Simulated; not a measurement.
# The interstitial Mg_i (void) in AlN (F-43m) at charge +2, part 2 of 2

How does the lattice of AlN (F-43m) respond to Mg_i (void) at charge +2, and which states lie at the filling edge? The model is a cell of 54 host atoms with 1 Mg put in.

Plane-wave PAW DFT, r2SCAN; relaxation and single points of a defect supercell at fixed charge in a uniform background.

So far: The starting structure; Relaxation, r2SCAN.

## (3) Levels and charges at this geometry

Level of this step: plane-wave PAW DFT, r2SCAN; single point of a charged defect supercell on the structure relaxed with r2SCAN; PAW set soft_1.

Defect states can disperse in a cell of this size, so the energy is taken again at a 2×2×2 shifted mesh, on the relaxed structure. This run also reports how far each state near the gap is spread.

The sampling is now a 2×2×2 shifted mesh.

File qp2.point/input.yaml:

```yaml
crystal:
  checkpoint: "../qp2.relax.run"
  host: checkpoint
total_charge: 2
basis:
  ecutwfc: 500
  xc_grid: 2
hamiltonian:
  xc: r2scan
  pseudopotentials: { kind: paw, paw: { folder: soft_1 } }
kpoints:
  mp_grid: { grid: [2, 2, 2], shift: [0.5, 0.5, 0.5] }
scf:
  occupations: { method: fermi_dirac, width: 0.01 }
  max_iter: 60
output:
  forces: true
  eigenvalues: true
  charged_corrections:
    epsilon: 4.64
    static_epsilon: 8.51
    defect_position: [0.166667, 0.833333, 0.833333]
  eigenstates: { localisation: true }
  populations: true
checkpoint:
  read: "../qp2.relax.run"
  write: "../qp2.point.run"
  compress: false
  write_wavefunctions: false
  write_every: 100000
```

Run with:

```console
$ dft run input.yaml --threads 4 --pin off --max-ram 7536MiB --backend cpu --events-out ev --progress --plain --runs-dir out
```

Numbers of over 12 decimals in the logs are rounded to 6 here.

Output:

```text
[...]
crystal.checkpoint: the structure is that of <dir>, a `relax` run, at its step 5: its result, under r2scan at a charge of 2 e; 55 atoms read, 0 with a starting moment; crystal.structure_sha256 for this input is
[...]
Crystal: 55 atoms, lattice volume = 563.102 Å³
Basis set: ecut = 500 eV, 14331 PW (Γ), exchange–correlation on 144×144×144 points (8 copies of the dense FFT grid, shifted against one another)
Bands: 167, of which v1, the nominal top of the filled ones, is band 112 counted from 1 (111 counted from 0)
Symmetry: 1 space group operations
[...]
k-points: 4 of 8 (time reversal used)
[...]
SCF iter   7: F=-27008.714905 eV  HF=-27008.714905 eV  |F-HF|=1.29e-9  |Δ(HF+E_count)|=   5.94e-8  Δρ=9.53e-7  dr2=3.69e-9  dr2_τ=3.11e-10  ethr=4.46e-11  ⟨swp⟩=16.8  Hψ=4077  notcnv=0
SCF 1 converged in 7 iterations: F = -27008.714905 eV  dr2 = 3.69e-9
[...]
SCF converged after 7 iterations
Free energy (F): -27008.714905 eV
[...]
Internal energy: -27008.714905 eV  (E = F + TS)
E sigma→0 (E₀):  -27008.714905 eV
Fermi energy:    9.052765 eV
[...]
--- Forces (eV/Å), atoms counted from 1 ---
  atom   1  Al     0.03860470     0.04381488     0.02998526
  atom   2  N     -0.03898408    -0.03458035    -0.03484227
  [... 2 atoms left out ...]
  atom   5  Al     0.04472767     0.02303728     0.03976775
  atom   6  N      0.03914306    -0.08428994     0.04329538
  [... 7 atoms left out ...]
  atom  14  N      0.04288832     0.03584861    -0.07668281
  [... 3 atoms left out ...]
  atom  18  N     -0.04724113    -0.04345480    -0.04707518
  [... 4 atoms left out ...]
  atom  23  Al     0.04452526     0.03935243     0.03501514
  [... 7 atoms left out ...]
  atom  31  Al     0.03900721     0.03365314     0.03775306
  [... 3 atoms left out ...]
  atom  35  Al     0.02821597     0.04266976     0.04014393
  atom  36  N     -0.07812013     0.03232479     0.03151558
  [... 18 atoms left out ...]
  atom  55  Mg    -0.04972581    -0.01913047    -0.03006906
  max |Σ_I F_I| component: 1.07e-2 eV/Å
--- Charged-cell corrections in eV (Makov–Payne, q = +2.000 e, ε = 4.640 of the electrons, 8.510 with the ions) ---
[...]
E_corr1          = +2.170906  (monopole, q²α_M/2εL)
  F Makov-Payne    = n/a  (the rows are of the electrons' constant alone; dft place-levels tells what screens the charge)
[...]
--- Band table (eV) ---
[...]
[... further k-points left out ...]
--- Löwdin populations: 55 sites ---
  site symbol       q [e]
     0     Al      1.9411
     1      N      6.0437
  [... 2 atoms left out ...]
     4     Al      1.9400
     5      N      6.0896
  [... 7 atoms left out ...]
    13      N      6.0895
  [... 3 atoms left out ...]
    17      N      6.0891
  [... 4 atoms left out ...]
    22     Al      1.9409
  [... 7 atoms left out ...]
    30     Al      1.9409
  [... 3 atoms left out ...]
    34     Al      1.9399
    35      N      6.0894
  [... 18 atoms left out ...]
    54     Mg      8.2942
  spilling = 0.007887 (of n_electrons = 224.000000)
```

Wall time 37 s (4 threads of Arm Neoverse V2, shared host); peak memory 2.6 GiB; 2.4 min of CPU time.

The column dr2 measures how far the density is from self-consistency, as an energy; F and HF (Harris–Foulkes) agree once it is small.

Under r2SCAN at a 2×2×2 shifted mesh the largest force component on this structure is 0.08 eV/Å.

States next to the filling edge at the first k-point, on the run's own zero (eigenstates.tsv). The participation number counts the atoms that a state is spread over, of 55; bands count from 0.

| spin | band | energy (eV) | occupation | participation | largest share on | share |
| --- | --- | --- | --- | --- | --- | --- |
| both | 106 | 6.563 | 2.00 | 24.5 | N20 | 0.12 |
| both | 107 | 6.600 | 2.00 | 28.1 | N12 | 0.06 |
| both | 108 | 6.668 | 2.00 | 29.3 | N46 | 0.07 |
| both | 109 | 6.669 | 2.00 | 29.2 | N48 | 0.08 |
| both | 110 | 6.918 | 2.00 | 22.7 | N28 | 0.09 |
| both | 111 | 6.918 | 2.00 | 22.6 | N44 | 0.11 |
| both | 112 | 11.905 | 0.00 | 49.4 | Al23 | 0.03 |
| both | 113 | 11.905 | 0.00 | 49.4 | Al1 | 0.03 |
| both | 114 | 12.014 | 0.00 | 48.5 | Al5 | 0.03 |
| both | 115 | 12.156 | 0.00 | 53.4 | N6 | 0.02 |
| both | 116 | 12.701 | 0.00 | 47.4 | Al1 | 0.04 |

Under r2SCAN at the first k-point of a 2×2×2 shifted mesh, the highest filled state is spread over 23 of 55 atoms, and the lowest empty one, 4.99 eV above it, is spread over 49 of 55 atoms.

Löwdin populations of the atoms near the centre, and their excess over far atoms of the same element, which can also hold differences between inequivalent host sites (the log counts sites from 0):

| atom | distance from the centre (Å) | electrons | excess |
| --- | --- | --- | --- |
| Mg55 | 0.01 | 8.294 | - |
| N6 | 1.88 | 6.090 | 0.060 |
| N36 | 1.89 | 6.089 | 0.060 |
| N14 | 1.89 | 6.089 | 0.060 |
| N18 | 1.90 | 6.089 | 0.060 |
| Al23 | 2.37 | 1.941 | 0.075 |
| Al1 | 2.38 | 1.941 | 0.076 |
| Al5 | 2.38 | 1.940 | 0.075 |

From the caveats of place-levels on the r2SCAN run of this state at a 2×2×2 shifted mesh, each cut to its opening words:

- charge +2: how wide its charge is, is not read beside other atoms or cores, and a band state would take no correction

## (4) Results

* charge: +2
* total moment: none, the run has no spin polarisation
* energy gained in the first finished relaxation of this state as set up: 5.75 eV, from the start as set up
* largest displacement from the places given at the start: 0.20 Å
* neighbours of Mg55: N 1.89, N 1.89, N 1.89, N 1.89, Al 2.38, Al 2.38, Al 2.38, Al 2.38, Al 2.38, Al 2.38 Å
* highest filled state at the first k-point: spread over 23 of 55 atoms
* lowest empty state at the first k-point: 4.99 eV above it, spread over 49 of 55 atoms

In words: At charge +2 the cell relaxes by 5.75 eV from its start (a figure that depends in part on that start) in its first finished relaxation; after the last one (r2SCAN) atoms stand up to 0.20 Å from the places given at the start; at the first k-point the highest filled state is spread over 23 of 55 atoms and the lowest empty one lies 4.99 eV above it. place-levels (r2SCAN) holds charge +2 at 0 μB, and puts (+2/+1) at 3.66 eV above the valence top, with a gap of 3.92 eV. The energy fell by 5.752 eV from the randomly displaced start; against the sites as typed, Al5 ends farthest off, by 0.20 Å, once the mean shift is taken out. Against a neutral run at the same places, place-levels reads the difference in charge as wide (2.84 Å where it is widest against the cell, wide from 1.31 Å); the carrier so read can be that of either run. What this leaves open: r2SCAN makes the gap too small and tends to spread out bound carriers.

[Logs are printed without paths, hosts, clocks, repeated set-up lines and the standing remarks that a program may print on its own settings, such as how far it seeks lower states.]

[Hosts, paths, dates, database ids (printed as entryN), source tags and the programs' standing remarks are cut or masked in the printed files.]

[A defect's name tells the site on which it was built; relaxed atoms can leave that site.]

[For some hosts the program warned that the k-mesh of the response run may be too coarse for force constants and the static dielectric constant; such warnings are not shown here.]
